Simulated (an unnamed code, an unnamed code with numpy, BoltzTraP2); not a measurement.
## TiO2 (Anatase): polar coupling, polarons and model mobilities

Aim: how strongly do carriers in TiO2 (Anatase) couple to the lattice, and what mobility can be expected?

Calculated with the unnamed code; DFT PBEsol, scalar-relativistic, plane waves, PAW.

**1. The structure**

It takes space group I4_1/amd (No. 141, tetragonal). The conventional cell has a = 3.784 Å, b = 3.784 Å, c = 9.515 Å, α = 90.00°, β = 90.00°, γ = 90.00°. Nearest to Ti lie 6 O at 1.93 to 1.98 Å. O has 3 Ti at 1.93 to 1.98 Å nearest. Farther neighbours and most contacts between anions are not listed.

Coordinates:

```cif
data_structure
_symmetry_space_group_name_H-M 'I4_1/amd:1'
_symmetry_Int_Tables_number 141
_cell_length_a 3.7842
_cell_length_b 3.7842
_cell_length_c 9.5146
_cell_angle_alpha 90.000
_cell_angle_beta 90.000
_cell_angle_gamma 90.000
_cell_volume 136.25
loop_
_atom_site_label
_atom_site_type_symbol
_atom_site_symmetry_multiplicity
_atom_site_Wyckoff_symbol
_atom_site_fract_x
_atom_site_fract_y
_atom_site_fract_z
_atom_site_occupancy
Ti1 Ti 4 a 0.00000 0.00000 0.00000 1
O1 O 8 e 0.00000 0.00000 0.20810 1
```

**2. Run at the given cell**

The cell keeps its given size, so that the results do not carry the functional's error in volume. The ions relax in it.

The input, input.yaml:

```yaml
crystal:
  lattice:
    - [-1.8921, 1.8921, 4.7573]
    - [1.8921, -1.8921, 4.7573]
    - [1.8921, 1.8921, -4.7573]
  atoms:
    - { symbol: Ti, position: [0.0, 0.0, 0.0] }
    - { symbol: Ti, position: [0.75, 0.25, 0.5] }
    - { symbol: O, position: [0.2081, 0.2081, 0.0] }
    - { symbol: O, position: [0.9581, 0.4581, 0.5] }
    - { symbol: O, position: [0.5419, 0.0419, 0.5] }
    - { symbol: O, position: [0.7919, 0.7919, 0.0] }
kpoints:
  mp_grid: { grid: [10, 10, 10] }
hamiltonian:
  xc: pbesol
scf:
  occupations: { method: gaussian, width: 0.02 }
output:
  forces: true
  stress: true
  eigenvalues: true
  populations: true
relax:
  adjacent_minimum: "off"
  f_tol: 0.001
  max_steps: 60
```

On the command line:

```
$ dft run input.yaml --threads 4 --pin off --max-ram 16384MiB --backend cpu --events-out ev --progress --plain --runs-dir out
```

Numbers of over 12 decimals in the logs are rounded to 6 here.

What it wrote:

```text
[...]
- { symbol: O, position: [0.208037, 0.208037, 0] }
    - { symbol: O, position: [0.958037, 0.458037, 0.500000] }
    - { symbol: O, position: [0.541963, 0.041963, 0.500000] }
    - { symbol: O, position: [0.791963, 0.791963, 0] }
--- Löwdin populations: 6 sites ---
  site symbol       q [e]
     0     Ti     10.6681
     1     Ti     10.6681
     2      O      6.6244
     3      O      6.6244
     4      O      6.6244
     5      O      6.6244
  spilling = 0.003460 (of n_electrons = 48.000000)
[key lines of the parts left out:]
SCF converged after 5 iterations
Free energy (F): -7199.731365 eV
Fermi energy:    8.243843 eV
P = ⅓ Tr σ = -1.0281 GPa (-10.281 kbar)
```

It took 8.1 s on 4 threads of Arm Neoverse V2, shared host; peak memory 0.49 GiB.

Hardly anything moved in the relaxation; the energy changed by under 0.2 meV an atom.

Numbers from this step:

```
free energy                         : -7199.7314 eV
pressure                            : -1.028 GPa
energy per atom                     : -1199.9552 eV
volume per atom                     : 11.35 Å³
VBM k                               : 0, 0, 0.4
CBM k                               : 0, 0, 0
gap on the ground-state mesh        : 2.091 eV
direct gap on the ground-state mesh : 2.421 eV
```

**3. Curvature at the band edges**

Central differences along 13 directions give the curvature at each extremum. Two step lengths are used, which the caption names.

The input, input.yaml:

```yaml
crystal:
  lattice:
    - [-1.8921, 1.8921, 4.7573]
    - [1.8921, -1.8921, 4.7573]
    - [1.8921, 1.8921, -4.7573]
  atoms:
    - { symbol: Ti, position: [0.0, 0.0, 0.0] }
    - { symbol: Ti, position: [0.75, 0.25, 0.5] }
    - { symbol: O, position: [0.2080370225, 0.2080370225, 0.0] }
    - { symbol: O, position: [0.9580370225, 0.4580370225, 0.5] }
    - { symbol: O, position: [0.5419629775, 0.0419629775, 0.5] }
    - { symbol: O, position: [0.7919629775, 0.7919629775, 0.0] }
kpoints:
  mp_grid: { grid: [10, 10, 10] }
hamiltonian:
  xc: pbesol
scf:
  occupations: { method: gaussian, width: 0.01 }
  n_extra_bands: 12
output:
  eigenvalues: true
  eigenstates:
    kpoints:
      - [0.0, 0.0, 0.0]
      - [-0.002409097, 0.002409097, 0.002409097]
      - [0.002409097, -0.002409097, 0.002409097]
      - [0.006057182, 0.006057182, -0.006057182]
      - [0.0, 0.0, 0.003406977]
      - [-0.003406977, 0.003406977, 0.0]
      - [0.002579586, 0.005986563, -0.002579586]
      - [-0.005986563, -0.002579586, 0.005986563]
      [... 151 more points cut here ...]
checkpoint:
  read: start.run
  write: ck
  compress: false
  write_wavefunctions: false
  write_every: 100000
```

What it wrote:

```text
Warning: checkpoint.read: basis.xc_grid differs: saved 2, current 1 (points along each axis for each point of the dense box; where the key is left out runs that use forces, runs that use the stress, dielectric runs by a finite field, finite-displacement phonons, runs of phonons.displacement_patterns under a GGA or a meta-GGA, phonons by method: dfpt, dielectric runs by the response, runs on support functions, runs on [...]
[...]
--- Band table (eV; the first three rows and the last of 102) ---
  k-point 0: bands = [... 20 lower, 6.4522, 6.4522, 6.7334, 6.7334, 9.2892, 10.0543, 11.2068, 11.2068, ... 8 higher]
  k-point 1: bands = [... 20 lower, 6.2367, 6.2429, 6.4709, 6.8621, 9.7277, 10.1162, 10.7919, 11.0387, ... 8 higher]
  k-point 2: bands = [... 20 lower, 5.6208, 6.0646, 6.6071, 6.9542, 10.1620, 10.3693, 10.5200, 10.8463, ... 8 higher]
  k-point 101: bands = [... 20 lower, 5.9432, 5.9432, 7.0905, 7.0905, 9.6578, 9.6578, 10.9889, 10.9889, ... 8 higher]
[key lines of the parts left out:]
SCF converged after 2 iterations
Free energy (F): -7199.731464 eV
Fermi energy:    8.243745 eV
```

Elapsed: 5.6 s, on 4 threads; peak memory 0.47 GiB.

Numbers from this step:

```yaml
free_energy: -7199.7315 eV
gap: 2.074 eV
least_direct_gap_at_the_extrema: 2.556 eV
```

Principal masses from central differences at 0.008 and 0.03 1/Å; none where several bands meet, where no mass tensor could be fitted or where the gap at the point is too small for a parabola. Band extrema:

```
      band     point    k1    k2      k3  valleys in the zone  degeneracy  E - E_VBM (eV)  direct gap there (eV)  m1 (m_e)  m2 (m_e)  m3 (m_e)  DOS mass of one valley (m_e)  conductivity mass (m_e)  non-parabolicity (1/eV)
conduction         Γ     0     0       0                    1           1           2.074                  2.556     0.392     0.392      3.81                         0.836                    0.559                        -
   valence  Γ-X 0.88     0     0  0.4378                    4           1               0                  3.235     0.903      1.68       2.2                          1.49                     1.39                        -
   valence         M  -0.5  -0.5    -0.5                    1           2         -0.1247                  2.567         -         -         -                             -                        -                        -
```

The refined gap is 2.074 eV, 17 meV under the value on the ground-state mesh, which misses an extremum.

**4. Deformation potentials**

Levels of different cells share no zero. Differences between bands need none; single edges are taken against the potential at the nuclei and a deep semicore band.

This step: DFT PBEsol, scalar-relativistic, plane waves, PAW (unnamed code with numpy post-processing).

Numbers from this step:

| Property | Result |
| --- | --- |
| modulus for uniform scaling (Voigt) | 196.2 GPa |
| conduction volume potential | 2.011 eV, from the deepest semicore band |
| valence volume potential | 2.745 eV, from the deepest semicore band |
| longitudinal constants | 347, 347, 193.2 GPa, along x, y and z of the run's Cartesian frame, ions relaxed |
| effective acoustic potentials | 2.69, 2.74 eV, electrons and holes, as the scattering model takes them: the volume part, with a shear part where a uniaxial potential or b and d were obtained; below cubic symmetry the r.m.s. over the strain directions that were run, each counted once |
| bulk modulus | 177.4 GPa |
| volume deformation potential of the gap | -0.734 eV, dE_gap/dlnV |
| pressure coefficient of the gap | -6.8 meV/GPa |

Central differences at +-0.005; hydro per unit volume strain; mean over a degenerate set; potential at the nuclei: smooth potential under a Gaussian of 0.2 Å, mean over atoms; neither reference gives absolute potentials. Deformation, by row:

| strain | band | point | kx (Å⁻¹) | ky (Å⁻¹) | kz (Å⁻¹) | dE/d(strain), from the electrostatic potential at the nuclei (eV) | the same from the deepest semicore band (eV) | lowest branch less the mean (eV) | highest branch less the mean (eV) |
| --- | --- | --- | --- | --- | --- | --- | --- | --- | --- |
| hydro | conduction | Γ | 0 | 0 | 0 | 0.224 | 2.011 | - | - |
| hydro | valence | Γ-X 0.88 | 0.727 | -0.727 | 0 | 0.958 | 2.745 | - | - |
| xx | conduction | Γ | 0 | 0 | 0 | -0.787 | 1.212 | - | - |
| xx | valence | Γ-X 0.88 | 0.727 | -0.727 | 0 | 1.836 | 3.835 | - | - |
| zz | conduction | Γ | 0 | 0 | 0 | 2.251 | 3.61 | - | - |
| zz | valence | Γ-X 0.88 | 0.727 | -0.727 | 0 | -0.784 | 0.574 | - | - |

One per cent more volume, by uniform scaling, moves the gap of 2.07 eV by -7 meV.

**5. Linear response at Γ**

Polar scattering is set by the two dielectric constants and the longitudinal optical modes, which linear response at the zone centre gives.

This step: DFT PBEsol, scalar-relativistic, plane waves, PAW (unnamed code).

input.yaml, the sections that differ from step 3:

```yaml
scf:
  occupations: { method: fixed }
output:
  eigenvalues: true
phonons:
  method: dfpt
  dielectric: true
  rigid_motions: translations
# crystal, kpoints, hamiltonian: as in step 3
# checkpoint: removed
```

What it wrote:

```text
[...]
Crystal: 6 atoms, lattice volume = 68.125 Å³
Basis set: ecut = 420 eV, 1315 PW (Γ), exchange–correlation on 80×80×80 points (8 copies of the dense FFT grid, shifted against one another)
Bands: 30, of which v1, the nominal top of the filled ones, is band 24 counted from 1 (23 counted from 0)
Symmetry: 16 space group operations
k-points: 504 of 1000 (irreducible under 1 space group operation, time reversal used)
[...]
ω (cm⁻¹)  modes    IR ((D/Å)²/amu)
[...]
optical modes at Γ + LO–TO along q̂ = [0.0000, 1.0000, 0.0000]:
      ω (cm⁻¹)  modes    IR ((D/Å)²/amu)
[...]
optical modes at Γ + LO–TO along q̂ = [0.0000, 0.0000, 1.0000]:
      ω (cm⁻¹)  modes    IR ((D/Å)²/amu)
[...]
511.53      1             0.0000
        538.32      1             0.0000
        608.74      2             0.0000
        709.85      1            79.7159
[key lines of the parts left out:]
SCF converged after 9 iterations
Free energy (F): -7199.731365 eV
Fermi energy:    7.198240 eV
```

Run time: 6.8 min. Hardware: 4 threads; peak memory 4.4 GiB.

Numbers from this step:

```
free energy : -7199.7314 eV
VBM k       : 0.4, -0.4, 0
point group : 4/mmm
```

ε∞:

```
6.86 0.00 0.00
0.00 6.86 0.00
0.00 0.00 6.31
```

ε₀ (ions relaxed, fixed cell):

```
68.43  0.00  0.00
 0.00 68.43  0.00
 0.00  0.00 29.37
```

Born charge (rows field, columns displacement) (e), principal values of the symmetric part by kind of site:

```csv
atom,atoms with these values,low,middle,high,mean
Ti1,2,5.76,6.53,6.53,6.27
O3,4,-5.42,-2.88,-1.12,-3.14
```

In full for O3:

```
-1.12  0.00  0.00
 0.00 -5.42  0.00
 0.00  0.00 -2.88
```

Transverse modes. Infrared lines, with heights relative to the strongest:

| position (cm⁻¹) | label | IR intensity ((D/A)^2/amu), degenerate modes summed, relative |
| --- | --- | --- |
| 126 | Eg | 0.0 |
| 173 | Eg | 0.0 |
| 219 | Eu | 100 |
| 329 | A2u | 50 |
| 373 | B1g | 0.0 |
| 410 | Eu | 62 |
| 489 | B1g | 0.0 |
| 512 | A1g | 0.0 |
| 538 | B2u | 0.0 |
| 609 | Eg | 0.0 |

No LO-TO term; unit eigenvectors of the mass-weighted matrix. Modes at Γ, with each element's share of the kinetic energy:

| mode | frequency (cm⁻¹) | symmetry | Ti % | O % |
| --- | --- | --- | --- | --- |
| 1 | 0.0 | - | 60 | 40 |
| 2 | 0.0 | - | 60 | 40 |
| 3 | 0.0 | - | 60 | 40 |
| 4 | 125.6 | Eg | 100 | 0 |
| 5 | 125.6 | Eg | 100 | 0 |
| 6 | 173.0 | Eg | 0 | 100 |
| 7 | 173.0 | Eg | 0 | 100 |
| 8 | 218.7 | Eu | 39 | 61 |
| 9 | 218.7 | Eu | 39 | 61 |
| 10 | 329.0 | A2u | 40 | 60 |
| 11 | 372.7 | B1g | 100 | 0 |
| 12 | 409.7 | Eu | 2 | 98 |
| 13 | 409.7 | Eu | 2 | 98 |
| 14 | 489.1 | B1g | 0 | 100 |
| 15 | 511.5 | A1g | 0 | 100 |
| 16 | 538.3 | B2u | 0 | 100 |
| 17 | 608.7 | Eg | 0 | 100 |
| 18 | 608.7 | Eg | 0 | 100 |

Displacements in mode 5 (125.6 cm⁻¹), the largest set to 1:
```
Ti1 -0.09  1.00  0.00
Ti2  0.09 -1.00  0.00
O3  -0.01 -0.06  0.00
O4  -0.01 -0.09  0.00
O5   0.01  0.06  0.00
O6   0.01  0.09  0.00
```

Displacements in mode 11 (372.7 cm⁻¹), the largest set to 1:
```
Ti1  0.00  0.00 -1.00
Ti2  0.00  0.00  1.00
O3   0.00  0.00  0.08
O4   0.00  0.00 -0.08
O5   0.00  0.00 -0.08
O6   0.00  0.00  0.08
```

The ions raise the dielectric constant from 6.68 to 55.4, as means over the axes. At Γ itself the modes leave out the LO-TO term; with it the longitudinal polar modes lie above their transverse partners.

**6. Models fed with these numbers**

The masses and dielectric data now enter closed formulas: Feynman's polaron for polar coupling, and, with the potentials and the stiffness, relaxation times for acoustic, polar and impurity scattering.

This step: DFT PBEsol, scalar-relativistic, plane waves, PAW (unnamed code with numpy post-processing).

This step gave:

```yaml
electron_hydrogenic_level: 2.48 meV, effective-mass donor or acceptor, conductivity mass and static constant
electron_bohr_radius: 52.5 Å
hole_hydrogenic_level: 6.16 meV, effective-mass donor or acceptor, conductivity mass and static constant
hole_bohr_radius: 21.1 Å
froehlich_estimate_of_the_gap_shift: -322 meV, zero-point, weak-coupling estimate
wannier_exciton_binding: 122, 1.77 meV, with eps_inf and with eps_static
```

Parabolic valleys; elastic rates added, polar scattering with in-scattering (Rode's ladder). Electrons at 300 K, model:

```csv
n = N_ionised (cm^-3),mobility (cm²/Vs),|S| (uV/K),conductivity (S/cm),power factor (uW/cm K²)
1.00e15,314,1031,0.0503,0.0535
1.00e16,314,832,0.503,0.348
1.00e17,311,634,4.99,2.01
1.00e18,296,439,47.4,9.13
1.00e19,239,247,383,23.3
1.00e20,114,72,1820,9.43
```

Parabolic valleys; elastic rates added, polar scattering with in-scattering (Rode's ladder). Holes at 300 K, model:

```
n = N_ionised (cm^-3)  mobility (cm²/Vs)  |S| (uV/K)  conductivity (S/cm)  power factor (uW/cm K²)
              1.00e15               89.7        1224               0.0144                   0.0215
              1.00e16               89.7        1025                0.144                    0.151
              1.00e17               89.2         827                 1.43                    0.979
              1.00e18               86.8         630                 13.9                     5.53
              1.00e19                 77         437                  123                     23.6
              1.00e20                 57         243                  913                     54.1
```

Isotropic Froehlich model, one effective LO mode; binding, v, w, mass and radius near 0 K, while the mobility takes v and w at 300 K. Polarons, by row:

```
 carrier  Froehlich alpha  alpha hw (meV)  Feynman binding energy (meV)     v     w  model mass v²/w² (band masses)  radius (Å)  Hellwarth mobility at 300 K (cm²/Vs)
electron             1.43             138                           141  3.12  2.76                            1.28        14.5                                  76.5
    hole             1.91             184                           190  3.19  2.68                            1.41        9.26                                  20.5
```

300 K, model. Table of mobility by carriers; values in cm²/Vs:

```csv
carriers (cm^-3),"electron, mobility","hole, mobility"
1.0e15,314,89.7
1.0e16,314,89.7
1.0e17,311,89.2
1.0e18,296,86.8
1.0e19,239,77
1.0e20,114,57
```

Models at n = N_ionised = 1e16 cm^-3; no intervalley or optical deformation scattering. Electron mobility against temperature; values in cm²/Vs:

```
temperature (K)  Hellwarth polaron  acoustic  polar optical  impurity  total
            100              50700     30400          6.0e5     2.1e5  20500
            150               1770     16500          15100     3.5e5   7070
            200                354     10700           2350     5.1e5   1850
            300               76.5      5840            336     8.6e5    314
            400                 37      3800            117     1.2e6    113
            500               24.3      2720           60.4     1.7e6   58.9
            700               15.2      1640           27.8     2.6e6   27.3
```

Models at n = N_ionised = 1e16 cm^-3; no intervalley or optical deformation scattering. Table of hole mobility by temperature; values in cm²/Vs:

| temperature (K) | Hellwarth polaron | acoustic | polar optical | impurity | total |
| --- | --- | --- | --- | --- | --- |
| 100 | 13600 | 4950 | 1.8e5 | 1.1e5 | 4040 |
| 150 | 475 | 2690 | 4550 | 1.8e5 | 1560 |
| 200 | 94.9 | 1750 | 708 | 2.6e5 | 480 |
| 300 | 20.5 | 952 | 101 | 4.3e5 | 89.7 |
| 400 | 9.91 | 618 | 35.4 | 6.3e5 | 33.1 |
| 500 | 6.51 | 442 | 18.2 | 8.5e5 | 17.4 |
| 700 | 4.1 | 267 | 8.36 | 1.3e6 | 8.08 |

Formulas: α = (e²/4πε₀ħ)(1/ε∞ − 1/ε₀)√(m/2ħω) with the density-of-states mass of one valley; Feynman's variational v and w at temperature (Ōsaka), with Hellwarth's mobility on the conductivity mass; acoustic rate ∝ D² kT g(E)/C; Brooks–Herring impurities; elastic rates added at each energy, and the polar term solved with its in-scattering on Rode's ladder of energies E ± ħω; hydrogenic level 13.6 eV · m/ε₀² on the conductivity mass. The relaxation-time rows were computed again from the same inputs, since a first pass had left out the in-scattering and read low.

The models took:

| Property | Result |
| --- | --- |
| masses from | DFT PBEsol, scalar-relativistic, plane waves, PAW  |
| coupling from | DFT PBEsol, scalar-relativistic, plane waves, PAW  |
| ε∞ | 6.676  |
| ε static | 55.41  |
| LO energy | 96.3 meV, effective (Hellwarth-Biaggio B) |
| longitudinal modulus | 295.7 GPa |
| potential reference | deepest semicore band  |
| electron DOS mass | 0.836 m_e, one valley and band |
| electron conductivity mass | 0.559 m_e |
| electron valleys or bands | 1  |
| electron deformation potential | 2.69 eV (0.5 at least) |
| hole DOS mass | 1.49 m_e, one valley and band |
| hole conductivity mass | 1.39 m_e |
| hole valleys or bands | 4  |
| hole deformation potential | 2.74 eV (0.5 at least) |

**7. What came out**

```yaml
electron_polaron: α = 1.43, binding 141 meV, Hellwarth mobility (polar modes) 76.5 cm²/Vs at 300 K
hole_polaron: α = 1.91, binding 190 meV, Hellwarth mobility (polar modes) 20.5 cm²/Vs at 300 K
electron_mobility_model_300_k_1e17_cm_minus3: 311 cm²/Vs
hole_mobility_model_300_k_1e17_cm_minus3: 89.2 cm²/Vs
electron_hydrogenic_level: 2.48 meV, effective-mass donor or acceptor, conductivity mass and static constant
electron_bohr_radius: 52.5 Å
hole_hydrogenic_level: 6.16 meV, effective-mass donor or acceptor, conductivity mass and static constant
hole_bohr_radius: 21.1 Å
froehlich_estimate_of_the_gap_shift: -322 meV, zero-point, weak-coupling estimate
wannier_exciton_binding: 122, 1.77 meV, with eps_inf and with eps_static
```

The relaxation-time mobilities include in-scattering, computed again from the inputs after a first pass without it. Both carriers couple with intermediate strength, and form large polarons of raised mass. The continuum model cannot tell whether a carrier traps itself on a few atoms, as holes do in many halides and oxides. Two models stand side by side: the polaron model dresses the carrier and counts polar modes alone, while the relaxation-time model keeps the bare mass and adds acoustic and impurity scattering, so their mobilities need not agree. Hellwarth's formula also reads low where kT is well under the phonon energy, by about 3kT/2ħω. For electrons at 300 K and 1e16 cm⁻³ the polar optical scattering limits the model's mobility. For holes at 300 K and 1e16 cm⁻³ the polar optical scattering limits the model's mobility. The pressure coefficient in the table follows from the strain along each axis, since pressure strains this cell unevenly. The masses differ strongly by direction, which one averaged mobility hides. These are closed-form models on parabolic, isotropic bands, good for trends. They leave out intervalley, optical deformation and piezoelectric scattering, so where polar coupling is weak the mobilities can be several times too high, for holes up to ten times. Semilocal functionals usually give gaps that are too small, and light masses that are too light along with them. The cell is held at the given size, where this functional leaves a pressure of -1.0 GPa; gaps, masses and elastic constants belong to that cell. Heavy hole masses rest on level differences of a few meV, which the changing plane-wave count disturbs at this cutoff; they can be off by a quarter. Below cubic symmetry pressure strains the axes unequally, so the pressure coefficient is built from the potentials along the axes and differs from −a/B.

[Launcher and loader lines and one remark on files are left out of these logs.]

[Logs are printed without paths, hosts, clocks, repeated set-up lines and the standing remarks that a program may print on its own settings, such as how far it seeks lower states.]

[Hosts, paths, dates, database ids (printed as entryN), source tags and the programs' standing remarks are cut or masked in the printed files.]
